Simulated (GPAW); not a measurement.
## Y L₃-edge XANES of YN (P6_3/mmc)

Aim: the near-edge shape at the Y L₃ edge of YN (P6_3/mmc), and what the core hole does to it.

Program: GPAW 26.7.0. Level of theory: X-ray absorption from dipole matrix elements to empty bands, plane-wave PAW LDA. Results are calculated unless marked as measured.

**1. Set-up**

The structure is hexagonal, space group P6_3/mmc (No. 194). The conventional cell has a = 4.040 Å, b = 4.040 Å, c = 4.930 Å, α = 90.00°, β = 90.00°, γ = 120.00°. Nearest to Y lie 5 N at 2.33 to 2.46 Å. Nearest to N lie 5 Y at 2.33 to 2.46 Å. Farther neighbours and most contacts between anions are not listed.

Structure file:

```
Y N
1.0
     4.03987    0.00000    0.00000
    -2.01994    3.49863    0.00000
     0.00000    0.00000    4.92983
Y N
2 2
Cartesian
  2.0199 1.1662 1.2325
  0.0000 2.3324 3.6974
  2.0199 1.1662 3.6974
  0.0000 2.3324 1.2325
```

**2. The field without a hole**

The ground state comes first: it tells whether the system has a gap, which decides how the excited electron is treated.

File scf.py:

```python
import numpy as np
from ase import Atoms
from ase.parallel import parprint, paropen
from gpaw import GPAW, PW, FermiDirac, Mixer, MixerDif, setup_paths
from gpaw.test import gen
setup_paths.insert(0, '.')
gen('Y', name='nch2p', xcname='LDA', corehole=(2, 1, 0), write_xml=True)
from gpaw.mpi import world
world.barrier()

atoms = Atoms('Y2N2',
    cell=[[4.03987041, 0, 0],
     [-2.01993521, 3.49863041, 0],
     [0, 0, 4.929834]],
    scaled_positions=[[0.66666667, 0.33333333, 0.25],
     [0.33333333, 0.66666667, 0.75],
     [0.66666667, 0.33333333, 0.75],
     [0.33333333, 0.66666667, 0.25]],
    pbc=True)
atoms.calc = calc = GPAW(legacy_gpaw=True, mode=PW(500, force_complex_dtype=True), xc='LDA', setups={0: 'nch2p'},
    kpts={'size': (7, 7, 5), 'gamma': True}, occupations=FermiDirac(0.05),
    charge=0, mixer=Mixer(0.1, 5, 50), maxiter=150,
    convergence={'density': 0.0001, 'eigenstates': 1e-6}, txt='scf.txt')
energy = atoms.get_potential_energy() + calc.get_reference_energy()
ef = calc.get_fermi_level()
out = dict(energy=energy, fermi=ef, forces=atoms.get_forces().tolist())
parprint(f'all-electron energy {energy:.4f} eV, Fermi level {ef:.4f} eV')
ev = np.array([[calc.get_eigenvalues(k, s) for k in range(len(calc.get_ibz_k_points()))] for s in range(calc.get_number_of_spins())])
out['homo'], out['lumo'], out['counts'] = ev[ev < ef].max(), ev[ev > ef].min(), sorted(set((ev < ef).sum((0, 2)).tolist()))
out['filled'] = (ev[:, 0] < ef).sum(1).tolist()
import json
with paropen('out.json', 'w') as f:
    json.dump(out, f)
```

The run is started by

```bash
> OMP_NUM_THREADS=1 mpirun -n 4 gpaw python scf.py
```

Numbers of over 12 decimals in the logs are rounded to 6 here.

What it wrote:

```text
Input parameters:
  convergence: {density: 0.0001,
                eigenstates: 1e-06}
  kpts: {gamma: True,
         size: (7, 7, 5)}
  maxiter: 150
  mixer: {backend: pulay,
          beta: 0.1,
          method: separate,
          nmaxold: 5,
          weight: 50}
  mode: {ecut: 500.0,
         force_complex_dtype: True,
         name: pw}
  occupations: {fixmagmom: False,
                name: fermi-dirac,
                width: 0.05}
  setups: {0: nch2p}

Initialize ...

[... PAW data sets ...]

Reference energy: -186917.521733  # eV

Spin-paired calculation

[... convergence settings ...]
Symmetries present (total): 1
  [... symmetry matrices ...]

245 k-points: 7 x 7 x 5 Monkhorst-Pack grid
123 k-points in the irreducible part of the Brillouin zone
       k-points in crystal coordinates                weights
   0:     0.00000000    0.00000000    0.00000000          1/245
   1:     0.00000000    0.00000000    0.20000000          2/245
   2:     0.00000000    0.00000000    0.40000000          2/245
   3:     0.00000000    0.14285714   -0.40000000          2/245
   4:     0.00000000    0.14285714   -0.20000000          2/245
   5:     0.00000000    0.14285714    0.00000000          2/245
   6:     0.00000000    0.14285714    0.20000000          2/245
   7:     0.00000000    0.14285714    0.40000000          2/245
   8:     0.00000000    0.28571429   -0.40000000          2/245
   9:     0.00000000    0.28571429   -0.20000000          2/245
          ...
 122:     0.42857143    0.42857143    0.40000000          2/245

Wave functions: Plane wave expansion
  Cutoff energy: 500.000 eV
  Number of coefficients (min, max): 1752, 1799
  Pulay-stress correction: 0.000000 eV/Ang^3 (de/decut=0.000000)
  Using FFTW library
  Wavefunction extrapolation:
    Improved wavefunction reuse through dual PAW basis

Occupation numbers: Fermi-Dirac:
  width: 0.0500  # eV

Eigensolver
   Davidson(niter=2)

Densities:
  Coarse grid: 21*21*27 grid
  Fine grid: 42*42*54 grid
  Total Charge: 0.000000

Density mixing:
  Method: separate
  Backend: pulay
  Linear mixing parameter: 0.1
  old densities: 5
  Width of damping distribution: 1.1
  Damping of long wavelength oscillations: 50

[... Hamiltonian set-up ...]
Number of atoms: 4
Number of atomic orbitals: 34
Number of bands in calculation: 24
Number of valence electrons: 32
Bands to converge: occupied

... initialized

Initializing position-dependent things.

Density initialized from atomic densities
Creating initial wave functions:
  24 bands from LCAO basis set

        Y   N

        N   Y

Atomic positions and initial magnetic moments

Positions:
   0 Y      2.019935    1.166210    1.232458    ( 0.0000,  0.0000,  0.0000)
   1 Y     -0.000000    2.332420    3.697375    ( 0.0000,  0.0000,  0.0000)
   2 N      2.019935    1.166210    3.697375    ( 0.0000,  0.0000,  0.0000)
   3 N     -0.000000    2.332420    1.232458    ( 0.0000,  0.0000,  0.0000)

Unit cell:
           periodic     x           y           z      points  spacing
  1. axis:    yes    4.039870    0.000000    0.000000    21     0.1666
  2. axis:    yes   -2.019935    3.498630    0.000000    21     0.1666
  3. axis:    yes    0.000000    0.000000    4.929834    27     0.1826

  Lengths:   4.039870   4.039870   4.929834
  Angles:   90.000000  90.000000 120.000000

Effective grid spacing dv^(1/3) = 0.1802

iter:   1   -39.727316
iter:   2   -36.790647   -0.58  -0.80
iter:   3   -34.808597   -0.15  -0.94
iter:   4   -34.846415   -1.82  -1.32
iter:   5   -34.685403   -1.85  -1.37
iter:   6   -34.674452   -1.61  -1.99
iter:   7   -34.670524c  -2.48  -2.18
iter:   8   -34.664091c  -3.09  -2.29
iter:   9   -34.664188c  -4.00  -3.45
iter:  10   -34.664248c  -4.32  -3.20
iter:  11   -34.664133c  -5.10  -3.19
iter:  12   -34.664119c  -5.03  -3.58
iter:  13   -34.664119c  -6.77c -4.32c

Converged after 13 iterations.

Dipole moment: (0.000000, -0.000000, -0.000000) |e|*Ang

Energy contributions relative to reference atoms: (reference = -186917.521733)

Kinetic:        +11.705606
Potential:      -13.086890
External:        +0.000000
XC:             -32.636394
Entropy (-ST):   -0.000009
Local:           -0.646437
SIC:             +0.000000
--------------------------
Free energy:    -34.664123
Extrapolated:   -34.664119

Showing only first 2 kpts
 Kpt  Band  Eigenvalues  Occupancy
  0    14      4.97830    2.00000
  0    15      6.30347    1.99771
  0    16      8.06496    0.00000
  0    17      9.22166    0.00000

  1    14      4.53057    2.00000
  1    15      5.26342    2.00000
  1    16      8.40481    0.00000
  1    17      9.74393    0.00000

Fermi level: 6.64207

Gap: 0.764 eV
Transition (v -> c):
  (s=0, k=0, n=15, [0.00, 0.00, 0.00]) -> (s=0, k=80, n=16, [0.29, 0.29, 0.00])
Direct/indirect transitions are different
Direct gap: 1.129 eV
Transition at: (s=0, k=80, n=15, [0.29, 0.29, 0.00])

Forces in eV/Ang:
  0 Y     0.00016   -0.00009   -0.00031
  1 Y    -0.00016    0.00009    0.00031
  2 N     0.00020   -0.00012   -0.00509
  3 N    -0.00020    0.00012    0.00509
Scalar-relativistic atomic LDA calculation for Y (Yttrium, Z=39)
Core hole in 2p state (2p occupation: 6.0)
750 radial gridpoints.
|------------------------------------------------|
|------------------------------------------------|
[... the atom generator's iteration count ...]

Energy contributions:
-------------------------
Kinetic:    +3468.645094
XC:          -105.479064
Potential:  -6743.658531
-------------------------
Total:      -3380.492502

state      eigenvalue         ekin         rmax
-----------------------------------------------
1s^2.0 :  -618.543443   785.386613        0.025
2s^2.0 :   -84.799187   156.853497        0.141
2p^6.0 :   -75.594584   151.889632        0.113
3s^2.0 :   -13.512336    39.809453        0.422
3p^6.0 :   -10.520490    36.681922        0.416
3d^10.0:    -5.564517    31.548104        0.361
4s^2.0 :    -1.763072     8.054635        1.128
4p^6.0 :    -1.027192     6.241997        1.244
4d^1.0 :    -0.097195     2.169838        1.804
5s^2.0 :    -0.155371     0.952255        3.320
5p^0.0 :    -0.054980     0.500247        4.410
-----------------------------------------------
(units: Bohr and Hartree)

Generating PAW setup
Kinetic energy of the core from tauc = 3468.026130082191
Cutoffs:
rc(s)=2.510
rc(p)=2.490
rc(d)=2.430
rc(vbar)=2.450
rc(comp)=2.410
rc(nct)=2.510

Kinetic energy of the core states: 3411.009492
Charge: 0.0
Core electrons: 28.0
Valence electrons: 11.0
Pseudo-core charge: 0.003786
Shape function alpha=1.722
Pseudo-electron charge 7.472037
state    eigenvalue         norm
--------------------------------
4s(2) :    -1.763072     0.685202
5s(2) :    -0.155371     0.971849
4p(6) :    -1.027192     0.548140
5p(0) :    -0.054980     0.976393
4d(1) :    -0.097195     0.865310
*d    :     0.902805
--------------------------------

Diagonalizing with gridspacing h=0.050

state   all-electron     PAW
-------------------------------
4s:      -1.763072    -1.763529
4p:      -1.027192    -1.027856
4d:      -0.097195    -0.097523
*f:                    0.059866
-------------------------------
all-electron energy -186952.1859 eV, Fermi level 6.6421 eV
```

The job ended after 22 s (4 MPI ranks of Intel Xeon 6975P-C (Granite Rapids), shared host; peak memory 0.22 GiB).

The mesh shows a gap of 0.76 eV, so the hole is first treated in a charged cell, without the excited electron.

**3. Spectrum without a core hole, Y atom 1**

Without a hole the spectrum is the empty density of states of the right symmetry on the absorber, weighted by matrix elements. It needs only the small cell and serves as the baseline. The data set with a hole of occupation 0 only carries the core orbital.

The absorber has 3 N at 2.33 Å and 2 N at 2.46 Å (distorted trigonal bipyramidal, site symmetry -6m2).

File xas.py:

```python
import numpy as np
from ase import Atoms
from ase.parallel import parprint, paropen
from gpaw import GPAW, PW, FermiDirac, Mixer, MixerDif, setup_paths
from gpaw.test import gen
setup_paths.insert(0, '.')
gen('Y', name='nch2p', xcname='LDA', corehole=(2, 1, 0), write_xml=True)
from gpaw.mpi import world
world.barrier()

atoms = Atoms('Y2N2',
    cell=[[4.03987041, 0, 0],
     [-2.01993521, 3.49863041, 0],
     [0, 0, 4.929834]],
    scaled_positions=[[0.66666667, 0.33333333, 0.25],
     [0.33333333, 0.66666667, 0.75],
     [0.66666667, 0.33333333, 0.75],
     [0.33333333, 0.66666667, 0.25]],
    pbc=True)
atoms.calc = calc = GPAW(legacy_gpaw=True, mode=PW(500, force_complex_dtype=True), xc='LDA', setups={0: 'nch2p'},
    kpts={'size': (7, 7, 5), 'gamma': True}, occupations=FermiDirac(0.02),
    charge=0, mixer=Mixer(0.1, 5, 50), maxiter=150,
    convergence={'density': 0.0001, 'eigenstates': 1e-6}, txt='scf.txt')
energy = atoms.get_potential_energy() + calc.get_reference_energy()
ef = calc.get_fermi_level()
out = dict(energy=energy, fermi=ef, forces=atoms.get_forces().tolist())
parprint(f'all-electron energy {energy:.4f} eV, Fermi level {ef:.4f} eV')
ev = np.array([[calc.get_eigenvalues(k, s) for k in range(len(calc.get_ibz_k_points()))] for s in range(calc.get_number_of_spins())])
out['homo'], out['lumo'], out['counts'] = ev[ev < ef].max(), ev[ev > ef].min(), sorted(set((ev < ef).sum((0, 2)).tolist()))
out['filled'] = (ev[:, 0] < ef).sum(1).tolist()

from ase.units import Ha
from gpaw.xas import dipole_matrix_elements
nb = int(calc.get_number_of_electrons() / 2) + 55
top, nb = nb, nb + 8 + nb // 12
nscf = calc.fixed_density(kpts={'size': (5, 5, 4), 'gamma': True}, nbands=nb,
    convergence={'bands': top, 'eigenstates': 5e-3}, maxiter=60, txt='nscf.txt')
cell = atoms.cell.array
ops = [cell.T @ U.T @ np.linalg.inv(cell.T) for U in nscf.wfs.kd.symmetry.op_scc]
filled = [16]  # bands filled in the ground state, by spin
E = np.arange(-25, 34, 0.1)
fwhm = np.interp(E, [4, 25], [1.5, 3.5])
Y, X, zero, highest = 0, 0, 1e9, 1e9
for spin in range(nscf.get_number_of_spins()):
    wfs = nscf.wfs
    mine = wfs.bd.get_slice()  # this rank's bands
    A = dipole_matrix_elements(wfs.setups[0])
    eps = np.zeros((wfs.kd.nibzkpts, nb))
    d = np.zeros((3, A.shape[1], wfs.kd.nibzkpts, nb), complex)
    for kpt in wfs.kpt_u:
        if kpt.s == spin and 0 in kpt.P_ani:
            eps[kpt.k, mine] = kpt.eps_n * Ha
            d[:, :, kpt.k, mine] = (kpt.weight * wfs.nspins / 2) ** 0.5 * np.inner(A, kpt.P_ani[0])
    world.sum(eps)
    world.sum(d)
    T = np.einsum('amkn,bmkn->abkn', d, d.conj()).real
    T = sum(np.einsum('ai,ijkn,bj->abkn', R, T, R) for R in ops) / len(ops)
    empty = np.ones_like(eps, bool) & (np.arange(nb) >= filled[spin])
    zero, highest = min(zero, eps[empty].min()), min(highest, eps[:, top - 1].min())
    lines = [(eps, T, empty)] if spin == 0 else lines + [(eps, T, empty)]
for eps, T, empty in lines:
    f = np.einsum('aakn->akn', T).reshape(3, -1)
    x = eps.ravel() - zero
    w = np.interp(x, E, fwhm) / 2.35482
    g = np.exp(-0.5 * ((E[:, None] - x) / w) ** 2) / (w * (2 * np.pi) ** 0.5)
    Y = Y + (f * empty.ravel()) @ g.T
    X = X + (f * ~empty.ravel()) @ g.T
out.update(E=E.round(2).tolist(), xas=Y.tolist(), xes=X.tolist(), zero=zero, valid=highest - zero, nk=len(eps), nb=nb)
for i in range(0, len(E), 10):
    parprint(f'{E[i]:7.2f}', *(f'{v:10.3e}' for v in Y[:, i]))
import json
with paropen('out.json', 'w') as f:
    json.dump(out, f)
```

The run is started by

```bash
> OMP_NUM_THREADS=1 mpirun -n 4 gpaw python xas.py
```

What it wrote:

```text
Input parameters:
  convergence: {density: 0.0001,
                eigenstates: 1e-06}
  kpts: {gamma: True,
         size: (7, 7, 5)}
  maxiter: 150
  mixer: {backend: pulay,
          beta: 0.1,
          method: separate,
          nmaxold: 5,
          weight: 50}
  mode: {ecut: 500.0,
         force_complex_dtype: True,
         name: pw}
  occupations: {fixmagmom: False,
                name: fermi-dirac,
[...]
*d    :     0.902805
--------------------------------

Diagonalizing with gridspacing h=0.050

state   all-electron     PAW
-------------------------------
4s:      -1.763072    -1.763529
4p:      -1.027192    -1.027856
4d:      -0.097195    -0.097523
*f:                    0.059866
-------------------------------
all-electron energy -186952.1859 eV, Fermi level 6.6703 eV
[...]
32.00  1.575e-05  1.575e-05  1.713e-05
  33.00  1.584e-05  1.584e-05  1.713e-05
[key lines of the parts left out:]
Converged after 13 iterations.
Dipole moment: (0.000000, -0.000000, -0.000000) |e|*Ang
Free energy:    -34.664122
Fermi level: 6.67026
```

Wall time 27 s (4 MPI ranks); peak memory 0.32 GiB.

The Y L₃ spectrum, Y atom 1, no core hole (energy from the lowest empty level; intensity scaled to a mean of 1 over the first 20 eV; polarised curves are means over the symmetry-equivalent atoms):

| E (eV) | isotropic | ε ⊥ c | ε ∥ c |
| --- | --- | --- | --- |
| -2.0 | 0.00 | 0.00 | 0.00 |
| -1.4 | 0.00 | 0.00 | 0.00 |
| -0.8 | 0.02 | 0.01 | 0.03 |
| -0.2 | 0.07 | 0.06 | 0.09 |
| 0.4 | 0.19 | 0.18 | 0.20 |
| 1.0 | 0.38 | 0.38 | 0.38 |
| 1.6 | 0.58 | 0.57 | 0.59 |
| 2.2 | 0.68 | 0.66 | 0.73 |
| 2.8 | 0.69 | 0.65 | 0.76 |
| 3.4 | 0.89 | 0.85 | 0.97 |
| 4.0 | 1.46 | 1.44 | 1.50 |
| 4.6 | 2.22 | 2.26 | 2.15 |
| 5.2 | 2.92 | 3.04 | 2.70 |
| 5.8 | 3.25 | 3.41 | 2.94 |
| 6.4 | 2.88 | 2.99 | 2.66 |
| 7.0 | 1.99 | 1.99 | 1.99 |
| 7.6 | 1.22 | 1.12 | 1.41 |
| 8.2 | 0.94 | 0.75 | 1.30 |
| 8.8 | 0.89 | 0.69 | 1.30 |
| 9.4 | 0.79 | 0.66 | 1.05 |
| 10.0 | 0.69 | 0.66 | 0.74 |
| 10.6 | 0.69 | 0.74 | 0.59 |
| 11.2 | 0.74 | 0.83 | 0.56 |
| 11.8 | 0.75 | 0.86 | 0.52 |
| 12.4 | 0.74 | 0.86 | 0.50 |
| 13.0 | 0.73 | 0.84 | 0.52 |
| 13.6 | 0.73 | 0.81 | 0.57 |
| 14.2 | 0.71 | 0.76 | 0.61 |
| 14.8 | 0.65 | 0.67 | 0.62 |
| 15.4 | 0.58 | 0.57 | 0.60 |
| 16.0 | 0.53 | 0.51 | 0.58 |
| 16.6 | 0.51 | 0.49 | 0.55 |
| 17.2 | 0.53 | 0.52 | 0.55 |
| 17.8 | 0.57 | 0.56 | 0.58 |
| 18.4 | 0.61 | 0.60 | 0.62 |
| 19.0 | 0.63 | 0.62 | 0.67 |
| 19.6 | 0.64 | 0.61 | 0.70 |
| 20.2 | 0.61 | 0.57 | 0.70 |
| 20.8 | 0.56 | 0.51 | 0.66 |
| 21.4 | 0.50 | 0.45 | 0.60 |
| 22.0 | 0.44 | 0.40 | 0.54 |
| 22.6 | 0.41 | 0.37 | 0.49 |
| 23.2 | 0.40 | 0.37 | 0.46 |
| 23.8 | 0.42 | 0.39 | 0.46 |
| 24.4 | 0.45 | 0.43 | 0.48 |
| 25.0 | 0.48 | 0.47 | 0.49 |
| 25.6 | 0.51 | 0.51 | 0.49 |
| 26.2 | 0.53 | 0.55 | 0.49 |
| 26.8 | 0.55 | 0.58 | 0.48 |
| 27.4 | 0.57 | 0.61 | 0.48 |
| 28.0 | 0.59 | 0.64 | 0.49 |
| 28.6 | 0.61 | 0.66 | 0.51 |
| 29.2 | 0.63 | 0.67 | 0.55 |
| 29.8 | 0.66 | 0.68 | 0.61 |
| 30.4 | 0.69 | 0.70 | 0.68 |
| 31.0 | 0.72 | 0.71 | 0.74 |
| 31.6 | 0.76 | 0.74 | 0.79 |

Main maxima below 30 eV (height): 5.8 eV (3.25), 11.8 eV (0.75) and 19.4 eV (0.64). At an L edge the dipole rule selects empty d (and weakly s) states on the absorber, and the strong line at the onset measures the empty part of its d band.

The same matrix elements for filled bands give the Y L₃ emission of Y atom 1 (ground-state approximation; energy from the lowest empty level, largest value 1):

| E (eV) | emission |
| --- | --- |
| -24.00 | 0.00 |
| -23.25 | 0.00 |
| -22.50 | 0.00 |
| -21.75 | 0.00 |
| -21.00 | 0.00 |
| -20.25 | 0.00 |
| -19.50 | 0.00 |
| -18.75 | 0.00 |
| -18.00 | 0.00 |
| -17.25 | 0.00 |
| -16.50 | 0.00 |
| -15.75 | 0.00 |
| -15.00 | 0.00 |
| -14.25 | 0.00 |
| -13.50 | 0.03 |
| -12.75 | 0.07 |
| -12.00 | 0.05 |
| -11.25 | 0.01 |
| -10.50 | 0.00 |
| -9.75 | 0.00 |
| -9.00 | 0.00 |
| -8.25 | 0.00 |
| -7.50 | 0.00 |
| -6.75 | 0.00 |
| -6.00 | 0.00 |
| -5.25 | 0.03 |
| -4.50 | 0.19 |
| -3.75 | 0.56 |
| -3.00 | 0.94 |
| -2.25 | 0.88 |
| -1.50 | 0.36 |
| -0.75 | 0.06 |
| 0.00 | 0.00 |
| 0.75 | 0.00 |
| 1.50 | 0.00 |
| 2.25 | 0.00 |
| 3.00 | 0.00 |

Emission maxima: -12.6 eV (0.07) and -2.6 eV (1.00).

**4. Supercell without a hole, the energy reference**

The photon energy needs a difference of total energies, so the cell and mesh of the coming hole run are first run without a hole.

Edit scf.py of step 2 so:

```diff
@@ -10,13 +10,21 @@
 
-atoms = Atoms('Y2N2',
-    cell=[[4.03987041, 0, 0],
-     [-2.01993521, 3.49863041, 0],
-     [0, 0, 4.929834]],
-    scaled_positions=[[0.66666667, 0.33333333, 0.25],
-     [0.33333333, 0.66666667, 0.75],
-     [0.66666667, 0.33333333, 0.75],
-     [0.33333333, 0.66666667, 0.25]],
+atoms = Atoms('Y6N6',
+    cell=[[4.03987041, 0, 4.929834],
+     [-2.01993521, 3.49863041, 4.929834],
+     [-2.01993521, -3.49863041, 4.929834]],
+    scaled_positions=[[0.41666667, 0.08333333, 0.75],
+     [0.75, 0.41666667, 0.08333333],
+     [0.08333333, 0.75, 0.41666667],
+     [0.25, 0.58333333, 0.91666667],
+     [0.58333333, 0.91666667, 0.25],
+     [0.91666667, 0.25, 0.58333333],
+     [0.58333333, 0.25, 0.91666667],
+     [0.91666667, 0.58333333, 0.25],
+     [0.25, 0.91666667, 0.58333333],
+     [0.08333333, 0.41666667, 0.75],
+     [0.41666667, 0.75, 0.08333333],
+     [0.75, 0.08333333, 0.41666667]],
     pbc=True)
 atoms.calc = calc = GPAW(legacy_gpaw=True, mode=PW(500, force_complex_dtype=True), xc='LDA', setups={0: 'nch2p'},
-    kpts={'size': (7, 7, 5), 'gamma': True}, occupations=FermiDirac(0.05),
+    kpts={'size': (3, 3, 3), 'gamma': True}, occupations=FermiDirac(0.02),
     charge=0, mixer=Mixer(0.1, 5, 50), maxiter=150,
```

The run is started by

```bash
> OMP_NUM_THREADS=1 mpirun -n 4 gpaw python scf.py
```

What it wrote:

```text
Input parameters:
  convergence: {density: 0.0001,
                eigenstates: 1e-06}
  kpts: {gamma: True,
         size: (3, 3, 3)}
  maxiter: 150
  mixer: {backend: pulay,
          beta: 0.1,
          method: separate,
          nmaxold: 5,
          weight: 50}
  mode: {ecut: 500.0,
         force_complex_dtype: True,
         name: pw}
  occupations: {fixmagmom: False,
                name: fermi-dirac,
[...]
5s(2) :    -0.155371     0.971849
4p(6) :    -1.027192     0.548140
5p(0) :    -0.054980     0.976393
4d(1) :    -0.097195     0.865310
*d    :     0.902805
--------------------------------

Diagonalizing with gridspacing h=0.050

state   all-electron     PAW
-------------------------------
4s:      -1.763072    -1.763529
4p:      -1.027192    -1.027856
4d:      -0.097195    -0.097523
*f:                    0.059866
-------------------------------
all-electron energy -560856.5560 eV, Fermi level 6.6125 eV
[key lines of the parts left out:]
Converged after 15 iterations.
Dipole moment: (0.000000, -0.000000, -0.000000) |e|*Ang
Free energy:   -103.990839
Fermi level: 6.61251
```

Wall time 26 s (4 MPI ranks); peak memory 0.32 GiB.

Reference energy: -560856.556 eV with the cores included.

[end of part 1 of 3]

[Banner, clock and machine lines of the logs are left out without a mark of their own.]

[Logs are printed without paths, hosts, clocks, repeated set-up lines and the standing remarks that a program may print on its own settings, such as how far it seeks lower states.]

[Hosts, paths, dates, database ids (printed as entryN), source tags and the programs' standing remarks are cut or masked in the printed files.]

[Lists of maxima count a maximum above −3 eV only where it reaches 4 % of the highest in the window and stands out from its surroundings by 2 % of it (1.5 % where it reaches 55 %); shoulders and weaker maxima are passed over, and of the rest the first, up to two pre-edge ones and the few strongest are named.]
